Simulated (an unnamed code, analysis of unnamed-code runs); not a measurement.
# A hop of O in TaAlO4 (C2/m), charge +1, part 3 of 4

How high is the barrier when O changes place in TaAlO4 (C2/m)? The case: V_O hop (2.5 Å), charge +1, in a cell of 48 host atoms with 1 O taken out.

unnamed code; plane-wave PAW DFT, LDA; nudged elastic band between two relaxed defect structures at fixed charge in a uniform background.

So far: Set-up; Relaxation of the start point, charge +1; Relaxation of the end point, charge +1.

### 4. Nudged elastic band, charge +1

5 movable images are laid between the ends on straight lines. Each image feels the true force across the path and a spring force along it. The highest image is set to climb to the top of the path.

This step: plane-wave PAW DFT, LDA; nudged elastic band between two relaxed defect structures at fixed charge in a uniform background.

Input file qp1_M1.neb/input.yaml:

```yaml
crystal:
  lattice:
    - [-1.95138911, 3.74990733, 6.0985647]
    - [10.10038375, 0.0, 6.1005977]
    - [12.05177286, 3.74990733, 0.00203299]
  atoms:
    - { symbol: Ta, position: [0.06324488, 0.1681888, 0.4371717] }
    - { symbol: Ta, position: [0.06700407, 0.16988674, 0.93351371] }
    - { symbol: Ta, position: [0.56883257, 0.6747528, 0.43175726] }
    - { symbol: Ta, position: [0.56322757, 0.66819636, 0.93717615] }
    - { symbol: Ta, position: [0.43853071, 0.32870103, 0.06763992] }
    - { symbol: Ta, position: [0.43763295, 0.32699029, 0.56268256] }
    - { symbol: Ta, position: [0.93501677, 0.83126753, 0.06530795] }
    - { symbol: Ta, position: [0.93288878, 0.83431966, 0.5620516] }
    - { symbol: Al, position: [0.30739187, 0.512983, 0.18789265] }
    - { symbol: Al, position: [0.3034668, 0.51545456, 0.69700852] }
    - { symbol: Al, position: [0.8131603, 0.01390109, 0.18733745] }
    - { symbol: Al, position: [0.81246177, 0.00791667, 0.69299613] }
    - { symbol: Al, position: [0.18797438, 0.98966796, 0.30884066] }
    - { symbol: Al, position: [0.18952795, 0.9882362, 0.81087648] }
    - { symbol: Al, position: [0.68935346, 0.4891168, 0.31099209] }
    - { symbol: Al, position: [0.69167699, 0.48601832, 0.81251848] }
    - { symbol: O, position: [0.28291334, 0.91915907, 0.21890724] }
    - { symbol: O, position: [0.28034356, 0.9223499, 0.72004308] }
    - { symbol: O, position: [0.78087308, 0.42182543, 0.21960543] }
    - { symbol: O, position: [0.78169318, 0.42058533, 0.71753801] }
    - { symbol: O, position: [0.21814625, 0.57740629, 0.28354936] }
    - { symbol: O, position: [0.21462349, 0.57535926, 0.78587887] }
    - { symbol: O, position: [0.72154701, 0.07956579, 0.2789942] }
    - { symbol: O, position: [0.7168197, 0.0787032, 0.78222732] }
    - { symbol: O, position: [0.40495405, 0.4603131, 0.09871161] }
    - { symbol: O, position: [0.90672442, 0.96619987, 0.09351014] }
    - { symbol: O, position: [0.90177865, 0.96347313, 0.59556722] }
    - { symbol: O, position: [0.0981478, 0.03309205, 0.40780301] }
    - { symbol: O, position: [0.09570086, 0.03662412, 0.90477978] }
    - { symbol: O, position: [0.5897237, 0.5334625, 0.4108523] }
    - { symbol: O, position: [0.59265309, 0.53856343, 0.90233646] }
    - { symbol: O, position: [0.3153203, 0.15640427, 0.19955914] }
    - { symbol: O, position: [0.30554998, 0.16772315, 0.69488923] }
    - { symbol: O, position: [0.80482344, 0.66737556, 0.19556254] }
    - { symbol: O, position: [0.80094353, 0.67079733, 0.68526059] }
    - { symbol: O, position: [0.19161878, 0.33418362, 0.30864956] }
    - { symbol: O, position: [0.20051192, 0.33354173, 0.79989662] }
    - { symbol: O, position: [0.69784711, 0.83575923, 0.30280577] }
    - { symbol: O, position: [0.69173174, 0.83404224, 0.80877354] }
    - { symbol: O, position: [0.06210644, 0.79536159, 0.44087787] }
    - { symbol: O, position: [0.05901473, 0.7969292, 0.94136911] }
    - { symbol: O, position: [0.55888472, 0.29678153, 0.44145838] }
    - { symbol: O, position: [0.55962791, 0.2978157, 0.93842115] }
    - { symbol: O, position: [0.43906048, 0.70106627, 0.06276652] }
    - { symbol: O, position: [0.43770505, 0.69129116, 0.56284246] }
    - { symbol: O, position: [0.94177101, 0.20378853, 0.05871009] }
    - { symbol: O, position: [0.93760654, 0.20249979, 0.56133606] }
total_charge: 1
basis:
  ecutwfc: 420
  xc_grid: 2
hamiltonian:
  xc: lda
kpoints:
  mp_grid: { grid: [1, 1, 1] }
magnetization:
  spin_polarized: true
  initial_magnetization: 1
  spin_locking: { lock_magnetization: hard }
scf:
  occupations: { method: fixed }
  max_iter: 60
output:
  forces: true
neb:
  images: 5
  f_tol: 0.05
  climbing: true
  initial_path: linear
  max_iterations: 45
  order_check: false
  final_atoms:
    - { symbol: Ta, position: [0.06722573, 0.1652395, 0.43891302] }
    - { symbol: Ta, position: [0.06485056, 0.1683365, 0.93569948] }
    - { symbol: Ta, position: [0.56219667, 0.67249466, 0.43836933] }
[... 2 atom lines left out ...]
    - { symbol: Ta, position: [0.43122428, 0.32487192, 0.56915511] }
[... 3 atom lines left out ...]
    - { symbol: Al, position: [0.31045885, 0.51049456, 0.6900132] }
[... 4 atom lines left out ...]
    - { symbol: Al, position: [0.69658171, 0.48418626, 0.30381531] }
[... 1 atom line left out ...]
    - { symbol: O, position: [0.28299017, 0.92082166, 0.21884169] }
[... 2 atom lines left out ...]
    - { symbol: O, position: [0.78169365, 0.42225861, 0.7174584] }
    - { symbol: O, position: [0.21846862, 0.57914764, 0.28331525] }
[... 2 atom lines left out ...]
    - { symbol: O, position: [0.71716252, 0.08054935, 0.78189675] }
[... 5 atom lines left out ...]
    - { symbol: O, position: [0.41022707, 0.46593067, 0.59031658] }
[... 2 atom lines left out ...]
    - { symbol: O, position: [0.30229632, 0.16382428, 0.69813827] }
[... 8 atom lines left out ...]
    - { symbol: O, position: [0.5623481, 0.30832091, 0.4380448] }
[... 2 atom lines left out ...]
    - { symbol: O, position: [0.44093059, 0.70272331, 0.55960571] }
[... 1 atom line left out ...]
    - { symbol: O, position: [0.9379843, 0.20423905, 0.56000589] }
```

Run with:

```sh
$ dft run input.yaml --threads 4 --pin off --max-ram 7536MiB --backend cpu --events-out ev --progress --plain --runs-dir out
```

Numbers of over 12 decimals in the logs are rounded to 6 here.

Output:

```text
[...]
Warning: neb: disabling space-group detection — the band's intermediate images generally break the endpoint symmetry, so no spatial operation reduces the k-mesh or symmetrises the density, except that a semilocal band can use its path's symmetry ahead of [...]
[...]
parallel-image band execution: 4 concurrent image workers
NEB image 0
Crystal: 47 atoms, lattice volume = 551.255 Å³
Basis set: ecut = 420 eV, 10815 PW (Γ), exchange–correlation on 100×160×180 points (8 copies of the dense FFT grid, shifted against one another)
Bands: 204, of which v1, the nominal top of the filled ones, is band 157 counted from 1 (156 counted from 0)
Symmetry: 1 space group operations
k-points: 1
[...]
Starting moments: Σ|m| = 1 μB on 47 of 47 sites
[...]
SCF iter   1: F=—  HF=-98861.012443 eV  |F-HF|=—  |Δ(HF+E_count)|=         —  Δρ=4.04e-2 (↑3.95e-2 ↓4.04e-2)  dr2=3.80e1  dr2_m=1.30e-1  M=1.000 μB ∫|m|=1.047 μB  β_m=0.30  ethr=3.10e-3  ⟨swp⟩=5.0  Hψ=1221  notcnv=0  defer=90
[...]
SCF iter  13: F=-98847.654723 eV  HF=-98847.654723 eV  |F-HF|=5.57e-8  |Δ(HF+E_count)|=   3.27e-8  Δρ=2.10e-6 (↑2.05e-6 ↓2.10e-6)  dr2=9.00e-8  dr2_m=1.86e-10  M=1.000 μB ∫|m|=1.053 μB  ethr=3.19e-11  ⟨swp⟩=4.0  Hψ=1175  notcnv=0
SCF 1 converged in 13 iterations: F = -98847.654723 eV  dr2 = 9.00e-8
[...]
NSCF: frozen V_eff on 1 k-points
NEB image 6
SCF iter   1: F=—  HF=-98861.013554 eV  |F-HF|=—  |Δ(HF+E_count)|=         —  Δρ=4.04e-2 (↑3.95e-2 ↓4.04e-2)  dr2=3.80e1  dr2_m=1.30e-1  M=1.000 μB ∫|m|=1.046 μB  β_m=0.30  ethr=3.10e-3  ⟨swp⟩=5.0  Hψ=1221  notcnv=0  defer=90
[...]
SCF iter  13: F=-98847.654608 eV  HF=-98847.654608 eV  |F-HF|=5.57e-8  |Δ(HF+E_count)|=   3.31e-8  Δρ=2.09e-6 (↑2.05e-6 ↓2.09e-6)  dr2=9.00e-8  dr2_m=1.87e-10  M=1.000 μB ∫|m|=1.053 μB  ethr=3.19e-11  ⟨swp⟩=4.0  Hψ=1175  notcnv=0
SCF 2 converged in 13 iterations: F = -98847.654608 eV  dr2 = 9.00e-8
[...]
NEB end point (image 0): max|allowed force component| = 9.220e-3 eV/Å (the criterion of neb.relax_end_points is 1.000e-2)
NEB end point (image 6): max|allowed force component| = 1.983e-2 eV/Å (the criterion of neb.relax_end_points is 1.000e-2)
NEB image 1
[...]
SCF iter   1: F=—  HF=-98860.578659 eV  |F-HF|=—  |Δ(HF+E_count)|=         —  Δρ=4.11e-2 (↑4.02e-2 ↓4.11e-2)  dr2=3.95e1  dr2_m=1.28e-1  M=1.000 μB ∫|m|=1.041 μB  β_m=0.30  ethr=3.10e-3  ⟨swp⟩=5.0  Hψ=1248  notcnv=0  defer=88
[...]
SCF iter  13: F=-98846.662322 eV  HF=-98846.662322 eV  |F-HF|=3.48e-8  |Δ(HF+E_count)|=   3.95e-8  Δρ=1.85e-6 (↑1.85e-6 ↓1.84e-6)  dr2=7.65e-8  dr2_m=1.45e-10  M=1.000 μB ∫|m|=1.055 μB  ethr=3.19e-11  ⟨swp⟩=4.0  Hψ=1155  notcnv=0
SCF 3 converged in 13 iterations: F = -98846.662322 eV  dr2 = 7.65e-8
NEB image 2
[...]
SCF iter   1: F=—  HF=-98859.573817 eV  |F-HF|=—  |Δ(HF+E_count)|=         —  Δρ=4.19e-2 (↑4.11e-2 ↓4.19e-2)  dr2=4.32e1  dr2_m=1.05e-1  M=1.000 μB ∫|m|=1.043 μB  β_m=0.30  ethr=3.10e-3  ⟨swp⟩=5.0  Hψ=1260  notcnv=0  defer=86
[...]
SCF iter  14: F=-98844.687997 eV  HF=-98844.687997 eV  |F-HF|=2.76e-10  |Δ(HF+E_count)|=   1.22e-8  Δρ=7.60e-7 (↑6.80e-7 ↓7.60e-7)  dr2=1.38e-8  dr2_m=3.10e-10  M=1.000 μB ∫|m|=1.052 μB  ethr=3.19e-11  ⟨swp⟩=3.5  Hψ=981  notcnv=0
SCF 4 converged in 14 iterations: F = -98844.687997 eV  dr2 = 1.38e-8
NEB image 3
SCF iter   1: F=—  HF=-98859.110718 eV  |F-HF|=—  |Δ(HF+E_count)|=         —  Δρ=4.23e-2 (↑4.15e-2 ↓4.23e-2)  dr2=4.40e1  dr2_m=1.01e-1  M=1.000 μB ∫|m|=1.044 μB  β_m=0.30  ethr=3.10e-3  ⟨swp⟩=5.0  Hψ=1254  notcnv=0  defer=84
[...]
SCF iter  14: F=-98843.569216 eV  HF=-98843.569216 eV  |F-HF|=2.85e-9  |Δ(HF+E_count)|=   1.45e-8  Δρ=6.25e-7 (↑6.25e-7 ↓6.16e-7)  dr2=8.39e-9  dr2_m=7.90e-11  M=1.000 μB ∫|m|=1.055 μB  ethr=2.00e-11  ⟨swp⟩=2.0  Hψ=980  notcnv=0
SCF 5 converged in 14 iterations: F = -98843.569216 eV  dr2 = 8.39e-9
NEB image 4
SCF iter   1: F=—  HF=-98859.571263 eV  |F-HF|=—  |Δ(HF+E_count)|=         —  Δρ=4.19e-2 (↑4.11e-2 ↓4.19e-2)  dr2=4.32e1  dr2_m=1.05e-1  M=1.000 μB ∫|m|=1.044 μB  β_m=0.30  ethr=3.10e-3  ⟨swp⟩=5.0  Hψ=1260  notcnv=0  defer=86
[...]
SCF iter  14: F=-98844.688870 eV  HF=-98844.688870 eV  |F-HF|=8.73e-11  |Δ(HF+E_count)|=   1.23e-8  Δρ=7.59e-7 (↑6.78e-7 ↓7.59e-7)  dr2=1.38e-8  dr2_m=3.03e-10  M=1.000 μB ∫|m|=1.052 μB  ethr=3.19e-11  ⟨swp⟩=3.5  Hψ=981  notcnv=0
SCF 6 converged in 14 iterations: F = -98844.688870 eV  dr2 = 1.38e-8
NEB image 5
SCF iter   1: F=—  HF=-98860.580415 eV  |F-HF|=—  |Δ(HF+E_count)|=         —  Δρ=4.11e-2 (↑4.02e-2 ↓4.11e-2)  dr2=3.95e1  dr2_m=1.28e-1  M=1.000 μB ∫|m|=1.041 μB  β_m=0.30  ethr=3.10e-3  ⟨swp⟩=5.0  Hψ=1248  notcnv=0  defer=88
[...]
SCF iter  13: F=-98846.663330 eV  HF=-98846.663330 eV  |F-HF|=3.47e-8  |Δ(HF+E_count)|=   3.95e-8  Δρ=1.85e-6 (↑1.85e-6 ↓1.83e-6)  dr2=7.65e-8  dr2_m=1.46e-10  M=1.000 μB ∫|m|=1.055 μB  ethr=3.19e-11  ⟨swp⟩=4.0  Hψ=1155  notcnv=0
SCF 7 converged in 13 iterations: F = -98846.663330 eV  dr2 = 7.65e-8
NEB iter   1: max|band force component| = 9.005e0 eV/Å  barrier→ = 4.0855 eV  barrier← = 4.0854 eV  Δτ_max = 0.1558 Å  (94 SCF iters)
  M     (μB):  +1.0000  +1.0000  +1.0000  +1.0000  +1.0000  +1.0000  +1.0000
  M_abs (μB):   1.0551   1.0574   1.0545   1.0592   1.0545   1.0575   1.0552
NEB image 1
[...]
Starting moments: Σ|m| = 1 μB on 47 of 47 sites; this step starts from the density that it was given
[...]
SCF iter  10: F=-98847.177529 eV  HF=-98847.177529 eV  |F-HF|=4.53e-8  |Δ(HF+E_count)|=   4.69e-8  Δρ=1.76e-6 (↑1.76e-6 ↓1.75e-6)  dr2=6.32e-8  dr2_m=3.09e-11  M=1.000 μB ∫|m|=1.057 μB  ethr=2.85e-11  ⟨swp⟩=2.0  Hψ=1232  notcnv=0
SCF 8 converged in 10 iterations: F = -98847.177529 eV  dr2 = 6.32e-8
NEB image 2
[...]
SCF iter  10: F=-98846.196701 eV  HF=-98846.196701 eV  |F-HF|=4.06e-8  |Δ(HF+E_count)|=   9.20e-8  Δρ=1.88e-6 (↑1.88e-6 ↓1.87e-6)  dr2=7.60e-8  dr2_m=2.52e-10  M=1.000 μB ∫|m|=1.057 μB  ethr=3.19e-11  ⟨swp⟩=4.0  Hψ=1183  notcnv=0
SCF 9 converged in 10 iterations: F = -98846.196701 eV  dr2 = 7.60e-8
NEB image 3
[...]
SCF iter  23: F=-98845.585398 eV  HF=-98845.585398 eV  |F-HF|=7.42e-10  |Δ(HF+E_count)|=  4.66e-10  Δρ=4.14e-7 (↑4.14e-7 ↓1.51e-7)  dr2=1.36e-9  dr2_m=1.96e-10  M=1.000 μB ∫|m|=1.070 μB  ethr=2.34e-11  ⟨swp⟩=2.0  Hψ=869  notcnv=0
[...]
M     (μB):  +1.0000  +1.0000  +1.0000  +1.0000  +1.0000  +1.0000  +1.0000
  M_abs (μB):   1.0551   1.0612   1.1126   1.1120   1.0643   1.0624   1.0552
NEB image 0, for a test of the images' electronic states
iteration 13: the least curvature of the free energy that was read at this close is 0.829 (0.829 in the run's own bands): not negative
NEB image 3, for a test of the images' electronic states
[...]
NEB image 6, for a test of the images' electronic states
[...]
NEB image 0, for a test of the images' electronic states
[...]
SCF iter  11: F=-98847.654723 eV  HF=-98847.654723 eV  |F-HF|=3.67e-9  |Δ(HF+E_count)|=   1.36e-8  Δρ=1.07e-6 (↑1.03e-6 ↓1.07e-6)  dr2=2.74e-8  dr2_m=1.53e-10  M=1.000 μB ∫|m|=1.053 μB  ethr=3.19e-11  ⟨swp⟩=4.0  Hψ=1141  notcnv=0
SCF 98 converged in 11 iterations: F = -98847.654723 eV  dr2 = 2.74e-8
NEB image 3, for a test of the images' electronic states
[...]
SCF iter  10: F=-98846.247022 eV  HF=-98846.247022 eV  |F-HF|=3.01e-8  |Δ(HF+E_count)|=   9.14e-8  Δρ=1.68e-6 (↑1.67e-6 ↓1.68e-6)  dr2=6.31e-8  dr2_m=1.61e-10  M=1.000 μB ∫|m|=1.108 μB  ethr=3.19e-11  ⟨swp⟩=4.0  Hψ=1116  notcnv=0
SCF 99 converged in 10 iterations: F = -98846.247022 eV  dr2 = 6.31e-8
NEB image 3, for a test of the images' electronic states
[...]
SCF iter  12: F=-98846.247022 eV  HF=-98846.247022 eV  |F-HF|=1.96e-9  |Δ(HF+E_count)|=   1.09e-8  Δρ=6.53e-7 (↑6.53e-7 ↓5.48e-7)  dr2=8.50e-9  dr2_m=1.59e-10  M=1.000 μB ∫|m|=1.108 μB  ethr=1.41e-11  ⟨swp⟩=1.0  Hψ=973  notcnv=0
SCF 100 converged in 12 iterations: F = -98846.247022 eV  dr2 = 8.50e-9
NEB image 6, for a test of the images' electronic states
[...]
SCF iter  11: F=-98847.654608 eV  HF=-98847.654608 eV  |F-HF|=3.30e-9  |Δ(HF+E_count)|=   2.40e-9  Δρ=9.40e-7 (↑8.96e-7 ↓9.40e-7)  dr2=2.08e-8  dr2_m=1.01e-10  M=1.000 μB ∫|m|=1.053 μB  ethr=3.19e-11  ⟨swp⟩=4.0  Hψ=1115  notcnv=0
SCF 101 converged in 11 iterations: F = -98847.654608 eV  dr2 = 2.08e-8
SCF converged after 7 iterations
[...]
Magnetization: 1.0000 μB (157.0000 up, 156.0000 down)
Absolute magnetization: 1.1120 μB (∫|ρ↑−ρ↓|, with the PAW one-centre terms)
[...]
Per-site moments (μB) at R_I (Å): [(0.00269269, 0.743614), (0.041375, 0.760982), (0.117096, 0.743264), [... 44 left out ...]
Free energy (F): -98846.247022 eV
[...]
Internal energy: -98846.247022 eV  (E = F + TS)
E sigma→0 (E₀):  -98846.247022 eV
Fermi energy:    10.404726 (↑ 10.404726, ↓ 6.597027) eV
[...]
--- Forces (eV/Å), atoms counted from 1 ---
  atom   1  Ta    -0.00753262     0.00264918    -0.00292383
  atom   2  Ta     0.00617824     0.00113689    -0.00630536
  atom   3  Ta    -0.00074774     0.00049646     0.01355990
  [... 2 atoms left out ...]
  atom   6  Ta     0.00050067    -0.00052360     0.01320217
  [... 8 atoms left out ...]
  atom  15  Al    -0.00815447     0.00107553     0.00658205
  [... 1 atom left out ...]
  atom  17  O     -0.00309765    -0.00693442     0.00281045
  [... 2 atoms left out ...]
  atom  20  O     -0.00289622     0.00431711     0.00302372
  atom  21  O     -0.00431679     0.00562584     0.00113408
  [... 2 atoms left out ...]
  atom  24  O     -0.00379014    -0.00277552     0.00125684
  [... 5 atoms left out ...]
  atom  30  O      0.00783703     0.00008471    -0.03537804
  [... 11 atoms left out ...]
  atom  42  O      0.00154704     0.00085572     0.00513567
  [... 2 atoms left out ...]
  atom  45  O      0.00079853    -0.00084255     0.00123930
  [... 2 atoms left out ...]
  max |Σ_I F_I| component: 4.05e-5 eV/Å
--- Band table (eV) ---
[...]
this run last wrote the band of iteration 19 to <dir>
--- NEB band (7 images, 19 band iterations, 914 SCF iterations, 44 more in tests of the images' electronic states and relaxations of end points) ---
  forward barrier  = 1.407701 eV
  backward barrier = 1.407587 eV
  climbing image's point = of an order that was not read
  energies are F+E_penalty+E_count in eV, relative to image 0
  image     s (Å)  Δ vs image 0  max|band force component| (eV/Å)     M (μB)  M_abs (μB)
      0    0.0000      0.000000                                 —    +1.0000      1.0551
      1    0.4967      0.549394                          3.212e-2    +1.0000      1.0612
      2    0.9935      1.377181                          3.074e-2    +1.0000      1.1126
  *   3    1.4903      1.407701                          3.501e-2    +1.0000      1.1120
      4    1.9448      1.282688                          1.052e-2    +1.0000      1.0643
      5    2.3992      0.409727                          6.904e-3    +1.0000      1.0624
      6    2.8536      0.000114                                 —    +1.0000      1.0552
  climbing-image geometry (image 3):
  cell:  # Å, volume = 551.2550 Å³
    - [-1.95138911, 3.74990733, 6.0985647]
    - [10.10038375, 0.0, 6.1005977]
    - [12.05177286, 3.74990733, 0.00203299]
  atoms:
    - { symbol: Ta, position: [0.070515, 0.164487, 0.438803] }
    - { symbol: Ta, position: [0.067984, 0.172698, 0.932561] }
    - { symbol: Ta, position: [0.560929, 0.690121, 0.439636] }
    - { symbol: Ta, position: [0.561564, 0.673437, 0.929848] }
    - { symbol: Ta, position: [0.438501, 0.326343, 0.070640] }
    - { symbol: Ta, position: [0.438171, 0.309369, 0.562181] }
    - { symbol: Ta, position: [0.932409, 0.827219, 0.067973] }
    - { symbol: Ta, position: [0.929912, 0.834928, 0.562050] }
    - { symbol: Al, position: [0.304608, 0.519850, 0.180374] }
    - { symbol: Al, position: [0.298689, 0.515965, 0.701898] }
    - { symbol: Al, position: [0.811884, 0.008246, 0.188698] }
    - { symbol: Al, position: [0.819974, 0.004479, 0.695746] }
    - { symbol: Al, position: [0.179671, 0.995832, 0.304479] }
    - { symbol: Al, position: [0.187886, 0.990626, 0.812458] }
    - { symbol: Al, position: [0.702064, 0.483505, 0.298268] }
    - { symbol: Al, position: [0.696086, 0.479410, 0.820903] }
    - { symbol: O, position: [0.274223, 0.934043, 0.214039] }
    - { symbol: O, position: [0.280919, 0.924484, 0.719439] }
    - { symbol: O, position: [0.790684, 0.426310, 0.209672] }
    - { symbol: O, position: [0.786516, 0.421730, 0.726353] }
    - { symbol: O, position: [0.214199, 0.577974, 0.274710] }
    - { symbol: O, position: [0.209802, 0.573257, 0.790758] }
    - { symbol: O, position: [0.718851, 0.074319, 0.281708] }
    - { symbol: O, position: [0.725627, 0.066512, 0.786170] }
    - { symbol: O, position: [0.409207, 0.462109, 0.097632] }
    - { symbol: O, position: [0.907915, 0.965552, 0.092578] }
    - { symbol: O, position: [0.902786, 0.968522, 0.591215] }
    - { symbol: O, position: [0.097018, 0.031443, 0.409211] }
    - { symbol: O, position: [0.092224, 0.033944, 0.908194] }
    - { symbol: O, position: [0.495073, 0.498132, 0.505385] }
    - { symbol: O, position: [0.591286, 0.537166, 0.903484] }
    - { symbol: O, position: [0.313293, 0.157019, 0.204142] }
    - { symbol: O, position: [0.297794, 0.168721, 0.702468] }
    - { symbol: O, position: [0.795426, 0.665206, 0.204967] }
    - { symbol: O, position: [0.796434, 0.673873, 0.687288] }
    - { symbol: O, position: [0.204498, 0.325158, 0.314379] }
    - { symbol: O, position: [0.205075, 0.334438, 0.795473] }
    - { symbol: O, position: [0.701907, 0.829834, 0.298701] }
    - { symbol: O, position: [0.685957, 0.843695, 0.795840] }
    - { symbol: O, position: [0.061679, 0.792670, 0.444968] }
    - { symbol: O, position: [0.063199, 0.797619, 0.937157] }
    - { symbol: O, position: [0.567604, 0.303393, 0.432728] }
    - { symbol: O, position: [0.555597, 0.298740, 0.938896] }
    - { symbol: O, position: [0.444668, 0.700953, 0.061640] }
    - { symbol: O, position: [0.432718, 0.697699, 0.567863] }
    - { symbol: O, position: [0.936773, 0.201779, 0.063786] }
    - { symbol: O, position: [0.938695, 0.206901, 0.555689] }
```

The job ended after 13 min (4 threads of Arm Neoverse V2, shared host; peak memory 3 GiB; 37 min of CPU time).

The path, image by image:

```tsv
image	path (Å)	energy (eV)	O30: x, y, z (Å)
0	0.000	0.0000	9.189, 3.752, 6.852
1	0.497	0.5494	9.461, 3.753, 6.624
2	0.993	1.3772	9.787, 3.755, 6.351
3	1.490	1.4077	10.156, 3.752, 6.059
4	1.945	1.2827	10.453, 3.751, 5.778
5	2.399	0.4097	10.781, 3.751, 5.542
6	2.854	0.0001	11.020, 3.752, 5.345
```

Read from the output:

- free energy: -98846.2470 eV
- total moment: 1 μB
- integral of the absolute spin density: 1.112 μB
- spin contamination: 9.57e-4
- barrier forward: 1.408 eV
- barrier backward: 1.408 eV
- end less start: 1.14e-4 eV
- hop length: 2.371 Å

Track of the atom that was set to move:

```tsv
image	x (Å)	y (Å)	z (Å)	nearest neighbour	distance (Å)
0	9.189	3.752	6.852	Ta	1.87
1	9.461	3.753	6.624	Ta	1.845
2	9.787	3.755	6.351	Ta	1.855
3	10.16	3.752	6.059	Ta	1.865
4	10.45	3.751	5.778	Ta	1.814
5	10.78	3.751	5.542	Ta	1.848
6	11.02	3.752	5.345	Ta	1.87
```

The band met its tolerance of 0.05 eV/Å after 19 iterations, with image 3 on top (the start counts as 0). O30, which moves farthest between the ends, has 1 Ta at 1.87 Å and 1 Al at 1.88 Å nearest at the start and 2 Ta at 1.87 Å at the top.

(Part 3 of 4 ends here.)

[Logs are printed without paths, hosts, clocks, repeated set-up lines and the standing remarks that a program may print on its own settings, such as how far it seeks lower states.]

[Hosts, paths, dates, database ids (printed as entryN), source tags and the programs' standing remarks are cut or masked in the printed files.]
